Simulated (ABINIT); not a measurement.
# Beyond one shot: BiOBr (P4/nmm), part 3 of 3

Aim: iterate the self-energy on BiOBr (P4/nmm) and follow the gap from cycle to cycle.

ABINIT 10.8.3; PBEsol and many-body steps on it, plane waves. Known limits of the many-body steps: not at the basis limit; no spin-orbit coupling; coarse k mesh.

So far. Step 9 (evGW, cycle 1): Against G0W0 in ABINIT (4×4×2 mesh, 134 bands, screening to 103.4 eV, Godby-Needs plasmon pole), the gap moves by +0.362 eV. Step 12 (evGW, cycle 2): Against the cycle before, the gap moves by +0.028 eV.

The database entry behind the starting cell differs from later determinations by our own check (0.1 to 0.3 % short, probably kX units), so it need not match the best structure at ambient conditions.

### Step 14. Screening, 4×4×2 mesh, 134 bands, screening to 103.4 eV

This step: RPA screening on PBEsol from quasiparticle energies, plane waves, norm-conserving pseudopotentials.

run.abi

```
acell 3*1.0 Angstrom
rprim 
  3.916000000000 0.000000000000 0.000000000000
  0.000000000000 3.916000000000 0.000000000000
  0.000000000000 0.000000000000 8.077000000000
ntypat 3
znucl 83 35 8
natom 6
typat 1 1 2 2 3 3
xred 
  0.000000000000 0.500000000000 0.154000000000
  0.500000000000 0.000000000000 0.846000000000
  0.000000000000 0.500000000000 0.653000000000
  0.500000000000 0.000000000000 0.347000000000
  0.000000000000 0.000000000000 0.000000000000
  0.500000000000 0.500000000000 0.000000000000
pp_dirpath "pseudos"
pseudos "Bi.upf, Br.upf, O.upf"
ecut 42
ngkpt 4 4 2
nshiftk 1
shiftk 0 0 0
kptopt 1
chksymbreak 0
istwfk *1
occopt 1
irdwfk 1
optdriver 3
nband 134
ecuteps 3.8
inclvkb 2
awtr 1
symchi 1
irdqps 1
gwcalctyp 10
nqptdm 11
qptdm 
  0.2500000000 0.0000000000 0.0000000000
  0.5000000000 0.0000000000 0.0000000000
  0.2500000000 0.2500000000 0.0000000000
  0.5000000000 0.2500000000 0.0000000000
  0.5000000000 0.5000000000 0.0000000000
  0.0000000000 0.0000000000 0.5000000000
  0.2500000000 0.0000000000 0.5000000000
  0.5000000000 0.0000000000 0.5000000000
  0.2500000000 0.2500000000 0.5000000000
  0.5000000000 0.2500000000 0.5000000000
  0.5000000000 0.5000000000 0.5000000000
indata_prefix "in"
outdata_prefix "out"
tmpdata_prefix "tmp"
```

mrgscr.stdin

```
2
merged
q0_SCR
out_SCR
1
```

The run is started by

```
$ OMP_NUM_THREADS=1 mpirun -n 4 abinit run.abi > log; mrgscr < mrgscr.stdin
```

Numbers of over 12 decimals in the logs are rounded to 6 here.

Output:

```text
.Version 10.8.3 of ABINIT. v10.8.2 released Aug 2026.

 Symmetries : space group P4/n m m (#129); Bravais tP (primitive tetrag.)
[... echo of the input left out ...]
== DATASET  1 ==================================================================
-   mpi_nproc: 4, omp_nthreads: 1 (-1 if OMP is not activated)

--- !DatasetInfo
iteration_state: {dtset: 1, }
dimensions: {natom: 6, nkpt: 12, mband: 134, nsppol: 1, nspinor: 1, nspden: 1, mpw: 10904, }
cutoff_energies: {ecut:  42.0, pawecutdg:  -1.0, }
[...]
q-point number  1        q = ( 0.250000, 0.000000, 0.000000) [r.l.u.]
--------------------------------------------------------------------------------
[... chi0 elements left out ...]
  Average fulfillment of the sum rule on Im[epsilon] for q-point    2 :     58.45  [%]

--------------------------------------------------------------------------------
  q-point number  2        q = ( 0.500000, 0.000000, 0.000000) [r.l.u.]
--------------------------------------------------------------------------------
[... chi0 elements left out ...]
  Average fulfillment of the sum rule on Im[epsilon] for q-point    3 :     51.91  [%]

 [... 9 further q-points ...]
```

Run time: 3.1 min. Hardware: 4 MPI ranks of Arm Neoverse V2, shared host; peak memory 3.5 GiB; 13 min of CPU time.

Numbers from this step:

| Quantity | Value |
| --- | --- |
| plasma frequency | 32.00 eV |
| plane waves in the screening matrix | 305 |

This screening reads the quasiparticle levels of the cycle before.

### Step 15. evGW, cycle 3

This step: evGW on PBEsol, plane waves, norm-conserving pseudopotentials.

Edit run.abi of step 14 so:

```diff
@@ -27,12 +27,10 @@
 irdwfk 1
-optdriver 3
+optdriver 4
 nband 134
-ecuteps 3.8
-inclvkb 2
-awtr 1
-symchi 1
-irdqps 1
 gwcalctyp 10
-nqptdm 11
-qptdm 
+ecutsigx 42
+symsigma 1
+nkptgw 12
+kptgw 
+  0.0000000000 0.0000000000 0.0000000000
   0.2500000000 0.0000000000 0.0000000000
@@ -48,2 +46,19 @@
   0.5000000000 0.5000000000 0.5000000000
+bdgw 
+  33 52
+  33 52
+  33 52
+  33 52
+  33 52
+  33 52
+  33 52
+  33 52
+  33 52
+  33 52
+  33 52
+  33 52
+ecuteps 3.8
+irdscr 1
+ppmodel 1
+irdqps 1
 indata_prefix "in"
```

The run is started by

```
$ OMP_NUM_THREADS=1 mpirun -n 4 abinit run.abi > log
```

Output:

```text
.Version 10.8.3 of ABINIT. v10.8.2 released Aug 2026.

 Symmetries : space group P4/n m m (#129); Bravais tP (primitive tetrag.)
[... echo of the input left out ...]
== DATASET  1 ==================================================================
-   mpi_nproc: 4, omp_nthreads: 1 (-1 if OMP is not activated)

--- !DatasetInfo
iteration_state: {dtset: 1, }
dimensions: {natom: 6, nkpt: 12, mband: 134, nsppol: 1, nspinor: 1, nspden: 1, mpw: 10904, }
cutoff_energies: {ecut:  42.0, pawecutdg:  -1.0, }
[...]
.  kptgw no:  4; Maximum DeltaE = (  -0.002   0.000) for band index:  5
[...]
.  kptgw no: 11; Maximum DeltaE = (  -0.002  -0.000) for band index:  1
.  kptgw no: 12; Maximum DeltaE = (  -0.002  -0.000) for band index:  2

== END DATASET(S) ==============================================================
================================================================================

 -outvars: echo values of variables after computation  --------
           etotal      0.0000000000E+00
            nband         134
             nkpt          12
          spgroup         129
 [... the other variables as echoed above ...]

 Calculation completed.
```

Elapsed: 13 min, on 4 MPI ranks; peak memory 6.1 GiB; 51 min of CPU time.

This step gave:

```
quasiparticle gap on the mesh                         : 4.024 eV
gap of the density functional on the mesh             : 2.207 eV
k of the valence top                                  : 0.25, 0, 0.5
k of the conduction bottom                            : 0, 0, 0.5
least direct quasiparticle gap on the computed points : 4.286 eV
```

Against the cycle before, the gap moves by +0.003 eV.

### Step 16. Side by side

Times are wall times on 4 MPI ranks of Arm Neoverse V2, shared host, good to a factor of about two. A run's time includes the screening step that it read.

| run | mesh | bands | screening cutoff (eV) | DFT gap (eV) | gap on the mesh (eV) | direct (eV) | ε∞ used | time |
| --- | --- | --- | --- | --- | --- | --- | --- | --- |
| G0W0 | 4×4×2 | 134 | 103.4 | 2.207 | 3.631 | 4.200 | 6.79 | 5 min |
| evGW0, cycle 1 | 4×4×2 | 134 | 103.4 | 2.207 | 3.711 | 3.966 | 6.79 | 16 min |
| evGW0, cycle 2 | 4×4×2 | 134 | 103.4 | 2.207 | 3.714 | 3.979 | 6.79 | 16 min |
| evGW, cycle 1 | 4×4×2 | 134 | 103.4 | 2.207 | 3.993 | 4.248 | 5.56 | 17 min |
| evGW, cycle 2 | 4×4×2 | 134 | 103.4 | 2.207 | 4.021 | 4.285 | 5.39 | 17 min |
| evGW, cycle 3 | 4×4×2 | 134 | 103.4 | 2.207 | 4.024 | 4.286 | 5.37 | 18 min |

### Step 17. Summary of results

| Property | Result |
| --- | --- |
| G0W0 | 3.631 eV |
| evGW0, cycle 1 | 3.711 eV |
| evGW0, cycle 2 | 3.714 eV |
| evGW, cycle 1 | 3.993 eV |
| evGW, cycle 2 | 4.021 eV |
| evGW, cycle 3 | 4.024 eV |
| known limits | not at the basis limit; no spin-orbit coupling; coarse k mesh |

Only the bands that the input lists are updated; the others, empty or deep, keep the functional's energies or take a rigid shift. The evGW loop starts from the last levels of evGW0, so its cycles and time come on top of those. evGW0 ends at 3.71 eV, +0.08 eV from G0W0, after 2 cycles that took 24 min beside the first screening; the last moved the gap by 0.003 eV. evGW ends at 4.02 eV, +0.39 eV from G0W0, after 3 cycles that took 52 min beside the first screening; the last moved the gap by 0.003 eV. Bands and cutoff are finite, so the gap is not at the basis limit. The miss can reach some tenths of an eV and take either sign; the mesh is an error of its own. A denser mesh or path gives a starting gap of 2.09 eV: the GW mesh misses a band edge, so its gaps are not the fundamental one. The 4×4×2 mesh is coarse for this cell, which bears on the long-range parts of exchange and screening. Where an edge is built on 6p states of lead, bismuth or thallium, scalar-relativistic gaps usually stand too wide, by a few tenths to over one eV. In the updated screening the q = 0 part is built from Kohn-Sham bands under a rigid shift, the other q from the quasiparticle levels. The many-body steps are scalar-relativistic: spin-orbit coupling is not in them.

[Paths, hosts, dates, memory and timing lines, banners, echoed tables and standing remarks are left out of the program output.]

[Logs are printed without paths, hosts, clocks, repeated set-up lines and the standing remarks that a program may print on its own settings, such as how far it seeks lower states.]

[Runs of the session that timed out or met a known fault of the program may be left out.]

[Hosts, paths, dates, database ids (printed as entryN), source tags and the programs' standing remarks are cut or masked in the printed files.]

[G0W0 gaps are taken among the corrected bands and points alone; a level outside them can change the order at an edge.]

[Where the unnamed code stands beside ABINIT at settings called matched, ABINIT's density can come from a denser mesh and the files from another edition; pairs whose starting gaps differed by over 0.03 eV were left out, so agreement reads better than it is.]
